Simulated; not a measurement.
# SiC (P6_3mc): the host for defect calculations

Aim: the runs on the perfect crystal SiC (P6_3mc) that a defect calculation needs first.

Calculated with an electronic-structure code; plane-wave PAW DFT, r2SCAN; single point of the host's primitive cell on a dense mesh; PAW set soft_1, in the first sound run; inputs show where later runs differ.

### Step 1. The structure

The structure is hexagonal, space group P6_3mc (No. 186). Conventional cell: a = 2.986 Å, b = 2.986 Å, c = 14.655 Å, α = 90.00°, β = 90.00°, γ = 120.00°. Si has 4 C at 1.83 Å nearest. Nearest to Si lie 4 C at 1.83 Å. Nearest to Si lie 4 C at 1.83 to 1.84 Å. Nearest to C lie 4 Si at 1.83 to 1.84 Å. Nearest to C lie 4 Si at 1.83 Å. Nearest to C lie 4 Si at 1.83 Å. Farther neighbours are not listed.

### Step 2. Primitive cell on a dense mesh

A dense mesh gives the host's converged energy, against which the supercell's sampling is tested.

dense/input.yaml reads:

```yaml
crystal:
  lattice:
    - [2.9863050268, 0.0, 0.0]
    - [-1.4931525134, 2.5862160166, 0.0]
    - [0.0, 0.0, 14.6546284706]
  atoms:
    - { symbol: Si, position: [0.3333333333, 0.6666666667, 0.8329853991] }
    - { symbol: Si, position: [0.6666666667, 0.3333333333, 0.3329853991] }
    - { symbol: Si, position: [0.6666666667, 0.3333333333, 0.666501017] }
    - { symbol: Si, position: [0.3333333333, 0.6666666667, 0.166501017] }
    - { symbol: Si, position: [0.0, 0.0, 0.4997224787] }
    - { symbol: Si, position: [0.0, 0.0, 0.9997224787] }
    - { symbol: C, position: [0.0, 0.0, 0.8743669375] }
    - { symbol: C, position: [0.0, 0.0, 0.3743669375] }
    - { symbol: C, position: [0.3333333333, 0.6666666667, 0.7079966829] }
    - { symbol: C, position: [0.6666666667, 0.3333333333, 0.2079966829] }
    - { symbol: C, position: [0.6666666667, 0.3333333333, 0.5415284848] }
    - { symbol: C, position: [0.3333333333, 0.6666666667, 0.0415284848] }
basis:
  ecutwfc: 500
  xc_grid: 2
hamiltonian:
  xc: r2scan
  pseudopotentials: { kind: paw, paw: { folder: soft_1 } }
kpoints:
  mp_grid: { grid: [11, 11, 2] }
scf:
  occupations: { method: fermi_dirac, width: 0.01 }
  max_iter: 80
```

On the command line:

```sh
dft run input.yaml --threads 8 --pin off --max-ram 15073MiB --backend cpu --events-out ev --progress --plain --runs-dir out
```

Numbers of over 12 decimals in the logs are rounded to 6 here.

The log of the run:

```text
Engine: dft, aarch64-unknown-linux-gnu
Pseudopotentials: kind: paw
Pseudopotential: Si, paw, valence charge 4, recommended cutoff 500 eV (meta_gga), soft_1/Si.paw
Pseudopotential: C, paw, valence charge 4, recommended cutoff 500 eV (meta_gga), soft_1/C.paw
Functional definition: r2SCAN
  parameter k0 = 0.174
  parameter k1 = 0.065
  parameter a1 = 4.9479
  exchange = r2scan_x(k0 = k0, k1 = k1, a1 = a1)
  correlation = r2scan_c
Crystal: 12 atoms, lattice volume = 113.181 Å³
Basis set: ecut = 500 eV, 2969 PW (Γ), exchange–correlation on 48×48×216 points (8 copies of the dense FFT grid, shifted against one another)
Bands: 36, of which v1, the nominal top of the filled ones, is band 24 counted from 1 (23 counted from 0)
Symmetry: 12 space group operations
Space group: P63mc (ITA 186), of the structure as read, at distance tolerance 4.8e-5 Å
k-points: 32 of 242
Non-local potential: Si, projectors of the file, l = 0: 2, l = 1: 2, l = 2: 1
Non-local potential: C, projectors of the file, l = 0: 2, l = 1: 2, l = 2: 1
PAW form: soft (Blöchl's): semilocal exchange-correlation on the pseudo side does not see the compensation charge
PAW frozen core: Si, regenerated for the run's functional (the file was generated under x = pbe(κ = 0.804, μ = 0.219515), c = pbe(β = 0.066725))
PAW frozen core: C, regenerated for the run's functional (the file was generated under x = pbe(κ = 0.804, μ = 0.219515), c = pbe(β = 0.066725))
PAW one-centre angular grid: Si, 302 points (default); XC on 160 Gauss nodes
PAW one-centre angular grid: C, 302 points (default); XC on 219 of its mesh's 2255 points in the sphere
Initial density: superposition of atomic densities (chi_scale 0.1, normalization cell, long waves kept (reshape's long-wave potential 0.00 eV rms))
Initial wavefunctions: pseudopotential atomic-orbital guess
Functional: x = r2scan, c = r2scan; τ floored in thin density (d = 2e-4 eV/Å³)
SCF iter   1: F=—  HF=-5354.925525 eV  |F-HF|=—  |Δ(HF+E_count)|=         —  Δρ=1.52e-1  dr2=3.05e1  dr2_τ=3.80e0  ethr=3.10e-3  ⟨swp⟩=7.5  Hψ=6287  notcnv=0  defer=16
preconditioner: auto → none  [insulator: Δε(μ)=4.030 eV  Ē_g=14.402 eV  σ=0.010 eV  W_gap=1.00  n_scr=10 (ndim 8)  ℏωp=24.2 eV  f_vac=0.000  D(μ)=0.00/eV (n_scr^D=0)  ε∞_Penn≈3.8]
SCF iter   2: F=—  HF=-5346.803346 eV  |F-HF|=—  |Δ(HF+E_count)|=    8.12e0  Δρ=4.41e-2  dr2=1.02e0  dr2_τ=6.35e-1  ethr=3.10e-3  ⟨swp⟩=4.3  Hψ=3150  notcnv=0  defer=236
SCF iter   3: F=—  HF=-5347.145724 eV  |F-HF|=—  |Δ(HF+E_count)|=   3.42e-1  Δρ=2.06e-2  dr2=2.42e-1  dr2_τ=9.20e-3  ethr=2.12e-3  ⟨swp⟩=2.9  Hψ=1938  notcnv=0  defer=112
automatic band count: iteration 3 solves 32 bands in place of 36: the levels show a gap, and the empty bands left out lie too high to hold charge; the band table lists the bands solved (type scf.n_extra_bands for more)
SCF iter   4: F=—  HF=-5347.201094 eV  |F-HF|=—  |Δ(HF+E_count)|=   5.54e-2  Δρ=8.37e-3  dr2=5.63e-2  dr2_τ=1.21e-3  ethr=5.05e-4  ⟨swp⟩=3.9  Hψ=1616  notcnv=0  defer=80
automatic band count: iteration 4 solves 31 bands in place of 32: the levels show a gap, and the empty bands left out lie too high to hold charge; the band table lists the bands solved (type scf.n_extra_bands for more)
SCF iter   5: F=—  HF=-5347.203771 eV  |F-HF|=—  |Δ(HF+E_count)|=   2.68e-3  Δρ=1.68e-3  dr2=1.29e-3  dr2_τ=6.30e-5  ethr=1.17e-4  ⟨swp⟩=3.6  Hψ=1719  notcnv=0  defer=80
SCF iter   6: F=—  HF=-5347.204548 eV  |F-HF|=—  |Δ(HF+E_count)|=   7.77e-4  Δρ=3.59e-4  dr2=6.45e-5  dr2_τ=2.23e-6  ethr=2.69e-6  ⟨swp⟩=2.3  Hψ=1812  notcnv=0  defer=80
SCF iter   7: F=—  HF=-5347.204603 eV  |F-HF|=—  |Δ(HF+E_count)|=   5.49e-5  Δρ=6.18e-5  dr2=8.53e-6  dr2_τ=2.91e-7  ethr=1.34e-7  ⟨swp⟩=2.3  Hψ=1690  notcnv=0  defer=80
SCF iter   8: F=—  HF=-5347.204602 eV  |F-HF|=—  |Δ(HF+E_count)|=   8.09e-7  Δρ=1.89e-5  dr2=6.00e-7  dr2_τ=2.09e-8  ethr=1.78e-8  ⟨swp⟩=2.3  Hψ=1600  notcnv=0  defer=80
SCF iter   9: F=-5347.204602 eV  HF=-5347.204602 eV  |F-HF|=1.97e-8  |Δ(HF+E_count)|=   3.14e-8  Δρ=8.58e-6  dr2=3.99e-8  dr2_τ=2.61e-9  ethr=2.36e-10  ⟨swp⟩=3.4  Hψ=2561  notcnv=0
SCF 1 converged in 9 iterations: F = -5347.204602 eV  dr2 = 3.99e-8
  greatest PAW one-centre occupation: 0.672 electrons in one spin orbital (limit 2), on the C atom at site 7 (counted from 0), in its partial waves of l = 0
SCF converged after 9 iterations
Free energy (F): -5347.204602 eV
Harris-Foulkes:  -5347.204602 eV  (|F-HF|=1.97e-8)
Internal energy: -5347.204602 eV  (E = F + TS)
E sigma→0 (E₀):  -5347.204602 eV
Fermi energy:    11.834505 eV
--- Per-component energies (eV) ---
  E_band       = 198.436349
  E_kinetic    = 834.261174
  E_local      = -537.731157  (includes V_loc(G=0)·N_el)
  E_nonlocal   = 270.440042
  E_hartree    = 189.349966
  E_xc         = -619.416707
  E_vxc        = -721.596563  (∫ρ·V_xc dr)
  E_paw        = -3722.137100  (= ΣΔE_a)
  E_vpaw       = -59.019386  (= ΣTr[D̂ρ^β])
  E_aug_tail   = 0.000084  (compensation charges beyond the density's cutoff)
  E_vtau       = 33.382542  (kinetic-family band-sum trace: ∫τ·v_τ [+ j·A + Jᵃ·Aᵃ] dr)
  E_ewald      = -1761.363663
  E_core_change = -0.607242  (= ΣΔE_core)
  E_smearing   = -0.000000  (= −TS)
  E_closure    = 0.000000  (closes the sum)
  Σ components = -5347.204602   (vs F -5347.204602, Δ=0.00e0)
```

It took 2.6 s on 8 threads of Arm Neoverse V2, shared host; peak memory 0.57 GiB; 19 s of CPU time.

### Step 3. Self-consistent run

This step: plane-wave PAW DFT, r2SCAN; single point of the defect-free supercell, a test of its k-points; PAW set soft_1.

System of this step: SiC (P6_3mc). The cell holds 108 atoms: 54 Si and 54 C. Its edges and angles: a = 8.959 Å, b = 8.959 Å, c = 14.655 Å, α = 90.0°, β = 90.0°, γ = 120.0°.

pristine.sampling/input.yaml reads:

```yaml
crystal:
  lattice:
    - [8.9589150803, 0.0, 0.0]
    - [-4.4794575402, 7.7586480499, 0.0]
    - [0.0, 0.0, 14.6546284706]
  atoms:
    - { symbol: Si, position: [0.1111111111, 0.2222222222, 0.8329853991] }
    - { symbol: Si, position: [0.2222222222, 0.1111111111, 0.3329853991] }
    - { symbol: Si, position: [0.2222222222, 0.1111111111, 0.666501017] }
    - { symbol: Si, position: [0.1111111111, 0.2222222222, 0.166501017] }
    - { symbol: Si, position: [0.0, 0.0, 0.4997224787] }
    - { symbol: Si, position: [0.0, 0.0, 0.9997224787] }
    - { symbol: C, position: [0.0, 0.0, 0.8743669375] }
    - { symbol: C, position: [0.0, 0.0, 0.3743669375] }
    - { symbol: C, position: [0.1111111111, 0.2222222222, 0.7079966829] }
    - { symbol: C, position: [0.2222222222, 0.1111111111, 0.2079966829] }
    - { symbol: C, position: [0.2222222222, 0.1111111111, 0.5415284848] }
    - { symbol: C, position: [0.1111111111, 0.2222222222, 0.0415284848] }
    - { symbol: Si, position: [0.1111111111, 0.5555555556, 0.8329853991] }
    - { symbol: Si, position: [0.2222222222, 0.4444444444, 0.3329853991] }
    - { symbol: Si, position: [0.2222222222, 0.4444444444, 0.666501017] }
    - { symbol: Si, position: [0.1111111111, 0.5555555556, 0.166501017] }
    - { symbol: Si, position: [0.0, 0.3333333333, 0.4997224787] }
    - { symbol: Si, position: [0.0, 0.3333333333, 0.9997224787] }
    - { symbol: C, position: [0.0, 0.3333333333, 0.8743669375] }
    - { symbol: C, position: [0.0, 0.3333333333, 0.3743669375] }
    - { symbol: C, position: [0.1111111111, 0.5555555556, 0.7079966829] }
    - { symbol: C, position: [0.2222222222, 0.4444444444, 0.2079966829] }
    - { symbol: C, position: [0.2222222222, 0.4444444444, 0.5415284848] }
    - { symbol: C, position: [0.1111111111, 0.5555555556, 0.0415284848] }
    - { symbol: Si, position: [0.1111111111, 0.8888888889, 0.8329853991] }
    - { symbol: Si, position: [0.2222222222, 0.7777777778, 0.3329853991] }
    - { symbol: Si, position: [0.2222222222, 0.7777777778, 0.666501017] }
    - { symbol: Si, position: [0.1111111111, 0.8888888889, 0.166501017] }
    - { symbol: Si, position: [0.0, 0.6666666667, 0.4997224787] }
    - { symbol: Si, position: [0.0, 0.6666666667, 0.9997224787] }
[... 72 atom lines left out ...]
    - { symbol: C, position: [0.6666666667, 0.6666666667, 0.8743669375] }
    - { symbol: C, position: [0.6666666667, 0.6666666667, 0.3743669375] }
    - { symbol: C, position: [0.7777777778, 0.8888888889, 0.7079966829] }
    - { symbol: C, position: [0.8888888889, 0.7777777778, 0.2079966829] }
    - { symbol: C, position: [0.8888888889, 0.7777777778, 0.5415284848] }
    - { symbol: C, position: [0.7777777778, 0.8888888889, 0.0415284848] }
basis:
  ecutwfc: 500
  xc_grid: 2
hamiltonian:
  xc: r2scan
  pseudopotentials: { kind: paw, paw: { folder: soft_1 } }
kpoints:
  mp_grid: { grid: [1, 1, 1], shift: [0.25, 0.25, 0.25] }
scf:
  occupations: { method: fermi_dirac, width: 0.01 }
  max_iter: 80
```

The log of the run:

```text
[...]
Crystal: 108 atoms, lattice volume = 1018.630 Å³
Basis set: ecut = 500 eV, 25889 PW (Γ), exchange–correlation on 144×144×216 points (8 copies of the dense FFT grid, shifted against one another)
Bands: 324, of which v1, the nominal top of the filled ones, is band 216 counted from 1 (215 counted from 0)
Symmetry: 18 space group operations
k-points: 1
[...]
SCF iter   1: F=—  HF=-48197.326827 eV  |F-HF|=—  |Δ(HF+E_count)|=         —  Δρ=1.51e-1  dr2=2.69e2  dr2_τ=3.36e1  ethr=3.10e-3  ⟨swp⟩=6.0  Hψ=1497  notcnv=0  defer=67
[...]
SCF iter   8: F=-48129.419008 eV  HF=-48129.419008 eV  |F-HF|=1.05e-7  |Δ(HF+E_count)|=   1.50e-6  Δρ=4.56e-6  dr2=2.01e-7  dr2_τ=1.23e-8  ethr=2.31e-10  ⟨swp⟩=2.0  Hψ=890  notcnv=0
SCF 1 converged in 8 iterations: F = -48129.419008 eV  dr2 = 2.01e-7
[...]
SCF converged after 8 iterations
Free energy (F): -48129.419008 eV
[...]
Internal energy: -48129.419008 eV  (E = F + TS)
E sigma→0 (E₀):  -48129.419008 eV
Fermi energy:    11.884830 eV
[...]
```

The job ended after 9.5 s (8 threads; peak memory 2.6 GiB).

Numbers from this step:

```yaml
energy_over_dense_mesh: -0.04239 eV/atom
```

(Continued in part 2 of 3.)

[Logs are printed without paths, hosts, clocks, repeated set-up lines and the standing remarks that a program may print on its own settings, such as how far it seeks lower states.]

[Hosts, paths, dates, database ids (printed as entryN), source tags and the programs' standing remarks are cut or masked in the printed files.]

[Runs of the host that timed out are not shown.]

[For some hosts the program warned that the k-mesh of the response run may be too coarse for force constants and the static dielectric constant; such warnings are not always shown.]
